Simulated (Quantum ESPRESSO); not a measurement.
# O K ELNES/XANES of Al2O3 (Corundum, R-3c) from DFT, part 2 of 4

Aim: the near-edge shape at the O K edge of Al2O3 (Corundum, R-3c), and what the core hole does to it.

Quantum ESPRESSO 7.5; X-ray absorption near-edge structure, plane-wave PAW PBE, one-electron final states by a Lanczos continued fraction.

So far. Step 2 (The field without a hole): The mesh shows a gap of 6.21 eV, so the hole is first treated in a charged cell, without the excited electron. Step 3 (Spectrum without a core hole, O atom 5): Main maxima below 24 eV (height): 7.6 eV (2.28), 8.8 eV (2.96), 16.1 eV (0.63), 17.6 eV (0.60) and 22.9 eV (0.97). A K edge sees empty p states on the absorber.

## (6) The atom with a core hole

Level of this step: all-electron atom with a core hole and its PAW potential, PBE, scalar-relativistic (Quantum ESPRESSO).

The final state has one core electron fewer, so a PAW data set is made for an atom with that hole.

The input, O.pbe-n-kjpaw-1sch.ld1.in:

```
&input
   title='O', zed=8., rel=1, iswitch=3, dft='PBE',
   config='1s1 2s2 2p5'
/
&inputp
   file_pseudopw='O.pbe-n-kjpaw-1sch.UPF', author='',
   lpaw=.true.,
   pseudotype=3,
   lloc=-1,
   rcloc=1.1,
   which_augfun='PSQ',
   rmatch_augfun_nc=.true.,
   nlcc=.true.,
   new_core_ps=.true.,
   rcore=0.7,
   tm=.true.,
   zval=7,
   lgipaw_reconstruction=.true., use_paw_as_gipaw=.true.
/
4
2S  1  0  2.00  0.00  1.00  1.30  0.0
2S  1  0  0.00  1.00  1.00  1.30  0.0
2P  2  1  5.00  0.00  0.90  1.35  0.0
2P  2  1  0.00  0.05  0.90  1.35  0.0
```

On the command line:

```sh
$ ld1.x < O.pbe-n-kjpaw-1sch.ld1.in > O.pbe-n-kjpaw-1sch.ld1.out
```

The program printed:

```text
     [... banner and references ...]
PAW data will be used for GIPAW calculation
     --------------------------- All-electron run ----------------------------

     O
     scalar relativistic calculation

     atomic number is  8.00
     dft =PBE   lsd =0 sic =0 latt =0  beta=0.20 tr2=1.0E-14
     Exchange-correlation= PBE
                           (   1   4   3   4   0   0   0)
     mesh =1095 r(mesh) =  99.04343 a.u. xmin = -7.00 dx = 0.01250
     1 Ry =  13.60569312 eV, c = 137.03599908

     n l     nl                  e(Ry)          e(Ha)          e(eV)
     1 0     1S 1( 1.00)       -42.2555       -21.1277      -574.9151
     2 0     2S 1( 2.00)        -1.9484        -0.9742       -26.5092
     2 1     2P 1( 5.00)        -0.8534        -0.4267       -11.6109

     final scf error:  9.0E-15 reached in  28 iterations

     Etot =    -110.691273 Ry,     -55.345636 Ha,   -1506.031488 eV

     Ekin =     110.377054 Ry,      55.188527 Ha,    1501.756329 eV
     Encl =    -271.747232 Ry,    -135.873616 Ha,   -3697.309445 eV
     Eh   =      64.143532 Ry,      32.071766 Ha,     872.717207 eV
     Exc  =     -13.464627 Ry,      -6.732313 Ha,    -183.195579 eV

     normalization and overlap integrals

     s(1S/1S) =  1.000000  <r> =   0.1922  <r2> =    0.0497  r(max) =   0.1266
     s(1S/2S) = -0.000243
     s(2S/2S) =  1.000000  <r> =   1.0648  <r2> =    1.3830  r(max) =   0.8151
     s(2P/2P) =  1.000000  <r> =   1.0977  <r2> =    1.6069  r(max) =   0.7104

     ------------------------ End of All-electron run ------------------------

     --------------------- Generating PAW atomic setup --------------------

      Generating local potential from pseudized AE potential:
      Matching radius rcloc =   1.1000

[...]
(   1   4   3   4   0   0   0)
     mesh =1095 r(mesh) =  99.04343 a.u. xmin = -7.00 dx = 0.01250
     1 Ry =  13.60569312 eV, c = 137.03599908

     n l     nl                  e(Ry)          e(Ha)          e(eV)
[...]
final scf error:  9.0E-15 reached in  28 iterations

     Etot =    -110.691273 Ry,     -55.345636 Ha,   -1506.031488 eV

     Ekin =     110.377054 Ry,      55.188527 Ha,    1501.756329 eV
     Encl =    -271.747232 Ry,    -135.873616 Ha,   -3697.309445 eV
     Eh   =      64.143532 Ry,      32.071766 Ha,     872.717207 eV
     Exc  =     -13.464627 Ry,      -6.732313 Ha,    -183.195579 eV

     normalization and overlap integrals

     s(1S/1S) =  1.000000  <r> =   0.1922  <r2> =    0.0497  r(max) =   0.1266
     s(1S/2S) = -0.000243
     s(2S/2S) =  1.000000  <r> =   1.0648  <r2> =    1.3830  r(max) =   0.8151
     s(2P/2P) =  1.000000  <r> =   1.0977  <r2> =    1.6069  r(max) =   0.7104

     ------------------------ End of All-electron run ------------------------

     ---------------------- Testing the pseudopotential ----------------------

     O
     scalar relativistic calculation

     atomic number is  8.00   valence charge is  7.00
     dft = SLA  PW   PBX  PBC   lsd =0 sic =0 latt =0  beta=0.20 tr2=1.0E-14
     mesh =1095 r(mesh) =  99.04343 xmin = -7.00 dx = 0.01250

     n l     nl             e AE (Ry)        e PS (Ry)    De AE-PS (Ry)
     1 0     2S   1( 2.00)       -1.94839       -1.94839        0.00000
     2 1     2P   1( 5.00)       -0.85338       -0.85339        0.00001

     eps = 6.0E-18  iter =  4

     Etot =    -110.691273 Ry,     -55.345636 Ha,   -1506.031488 eV
     Etotps =   -51.563652 Ry,     -25.781826 Ha,    -701.559225 eV

     Ekin =      48.398334 Ry,      24.199167 Ha,     658.492884 eV
     Encl =    -128.343327 Ry,     -64.171663 Ha,   -1746.199920 eV
     Ehrt =      41.845963 Ry,      20.922981 Ha,     569.343330 eV
     Ecxc =     -13.464622 Ry,      -6.732311 Ha,    -183.195520 eV
     (Ecc =      -0.076871 Ry,      -0.038436 Ha,      -1.045890 eV)

     ---------------------- End of pseudopotential test ----------------------
```

It took 0.65 s on 1 MPI rank of Arm Neoverse V2, shared host; peak memory 0.12 GiB.

Removing the core electron and adding it to the valence shell costs the free atom 534.9 eV.

## (7) Cell with FCH, O atom 5

The holes are 4.8 Å apart. The excited electron is left out and a uniform background balances the charge.

The input, scf.in:

```
&control
   calculation='scf', prefix='x', pseudo_dir='../pp', outdir='tmp', tprnfor=.true.
/
&system
   ibrav=0, nat=10, ntyp=3, nbnd=28
   ecutwfc=50, ecutrho=360
   occupations='fixed'
   tot_charge=1
/
&electrons
   conv_thr=1.0e-07, electron_maxstep=120
   mixing_beta=0.5
/
ATOMIC_SPECIES
Al 1.0 Al.pbe-nl-kjpaw.UPF
Oh 1.0 O.pbe-n-kjpaw-1sch.UPF
O 1.0 O.pbe-n-kjpaw.UPF
CELL_PARAMETERS angstrom
  -2.38025000 4.12271393 0.00000000
  2.38025000 4.12271393 0.00000000
  -2.38025000 -1.37423798 -4.33186667
ATOMIC_POSITIONS crystal
Al   0.85216000 0.29568000 0.44352000
Al   0.64784000 0.70432000 0.05648000
Al   0.14784000 0.70432000 0.55648000
Al   0.35216000 0.29568000 0.94352000
Oh   0.75000000 0.80668000 0.75000000
O    0.44332000 0.50000000 0.75000000
O    0.05668000 0.19332000 0.75000000
O    0.25000000 0.19332000 0.25000000
O    0.55668000 0.50000000 0.25000000
O    0.94332000 0.80668000 0.25000000
K_POINTS automatic
5 5 5 0 0 0
```

On the command line:

```sh
$ OMP_NUM_THREADS=1 mpirun --oversubscribe --bind-to none -np 8 pw.x -nk 8 -in scf.in > scf.out
```

The program printed:

```text
     [... banner and references ...]
[banner, memory and clock lines left out]
using ibrav=0 with symmetry is DISCOURAGED, use correct ibrav instead

     G-vector sticks info

     bravais-lattice index     =            0
     lattice parameter (alat)  =       8.9960  a.u.
     unit-cell volume          =     573.7299 (a.u.)^3
     number of atoms/cell      =           10
     number of atomic types    =            3
     number of electrons       =        48.00
     number of Kohn-Sham states=           28
     kinetic-energy cutoff     =      50.0000  Ry
     charge density cutoff     =     360.0000  Ry
     scf convergence threshold =      1.0E-07
     mixing beta               =       0.5000
     number of iterations used =            8  plain     mixing
     Exchange-correlation= SLA  PW   PBX  PBC
                           (   1   4   3   4   0   0   0)

     celldm(1)=   8.996041  celldm(2)=   0.000000  celldm(3)=   0.000000
     celldm(4)=   0.000000  celldm(5)=   0.000000  celldm(6)=   0.000000

     crystal axes: (cart. coord. in units of alat)
               a(1) = (  -0.500000   0.866025   0.000000 )
               a(2) = (   0.500000   0.866025   0.000000 )
               a(3) = (  -0.500000  -0.288675  -0.909960 )

     reciprocal axes: (cart. coord. in units 2 pi/alat)
               b(1) = ( -1.000000  0.577350  0.366316 )
               b(2) = (  1.000000  0.577350 -0.732633 )
               b(3) = (  0.000000  0.000000 -1.098949 )

     PseudoPot. #1 for Al:     Pseudo is Projector augmented-wave + core cor, Zval =  3.0

     ../pp/O.pbe-n-kjpaw-1sch.UPF
     Pseudo is Projector augmented-wave + core cor, Zval =  7.0
     Shape of augmentation charge: PSQ
[...]
iteration # 16     ecut=    50.00 Ry     beta= 0.50
     Davidson diagonalization with overlap
     ethr =  3.96E-09,  avg # of iterations =  4.9

     total energy              =    -420.23658133 Ry
     estimated scf accuracy    <       0.00000020 Ry

     iteration # 17     ecut=    50.00 Ry     beta= 0.50
     Davidson diagonalization with overlap
     ethr =  4.21E-10,  avg # of iterations =  3.8

     End of self-consistent calculation

          k = 0.0000 0.0000 0.0000 (  3385 PWs)   bands (ev):

   -15.1606 -10.5866  -8.8347  -8.6274  -8.3059  -8.1604  -1.4891  -0.9387
     0.0634   1.9383   2.4167   3.0574   3.6900   3.9621   4.4423   5.2483
     5.4574   6.1847   6.6693   6.7050   7.3729   7.8176   7.8193   8.0194
    13.4442  16.9611  17.9375  19.1664

     [... bands of 38 further k-points ...]

     highest occupied, lowest unoccupied level (ev):     8.0194   13.4442

!    total energy              =    -420.23658135 Ry
     total all-electron energy =     -2808.169775 Ry
     estimated scf accuracy    <       0.00000004 Ry

     The total energy is the sum of the following terms:
     one-electron contribution =     -47.09677076 Ry
     hartree contribution      =      60.22180841 Ry
     xc contribution           =     -57.79233113 Ry
     ewald contribution        =    -184.70194365 Ry
     one-center paw contrib.   =    -190.86734422 Ry

     convergence has been achieved in  17 iterations

     Forces acting on atoms (cartesian axes, Ry/au):

     atom    1 type  1   force =    -0.03984966   -0.07078599    0.08295175
     atom    2 type  1   force =    -0.04137763   -0.06990381   -0.08295175
     atom    3 type  1   force =    -0.03614965    0.08078417    0.06842990
[...]
atom    9 type  3   force =    -0.01550736   -0.00068541   -0.00165070
     atom   10 type  3   force =     0.00716009   -0.01377247    0.00165070

     Total force =     0.232727     Total SCF correction =     0.000059

     XML data file, charge density, pseudopotentials, collected wavefunctions
```

Wall time 29 s (8 MPI ranks); peak memory 0.12 GiB.

Energy with the hole: -38207.096 eV, cores included.

(Part 2 of 4 ends here.)

[Banner, clock and machine lines of the logs are left out without a mark of their own.]

[Logs are printed without paths, hosts, clocks, repeated set-up lines and the standing remarks that a program may print on its own settings, such as how far it seeks lower states.]

[Hosts, paths, dates, database ids (printed as entryN), source tags and the programs' standing remarks are cut or masked in the printed files.]

[Lists of maxima count a maximum above −3 eV only where it reaches 4 % of the highest in the window and stands out from its surroundings by 2 % of it (1.5 % where it reaches 55 %); shoulders and weaker maxima are passed over, and of the rest the first, up to two pre-edge ones and the few strongest are named.]
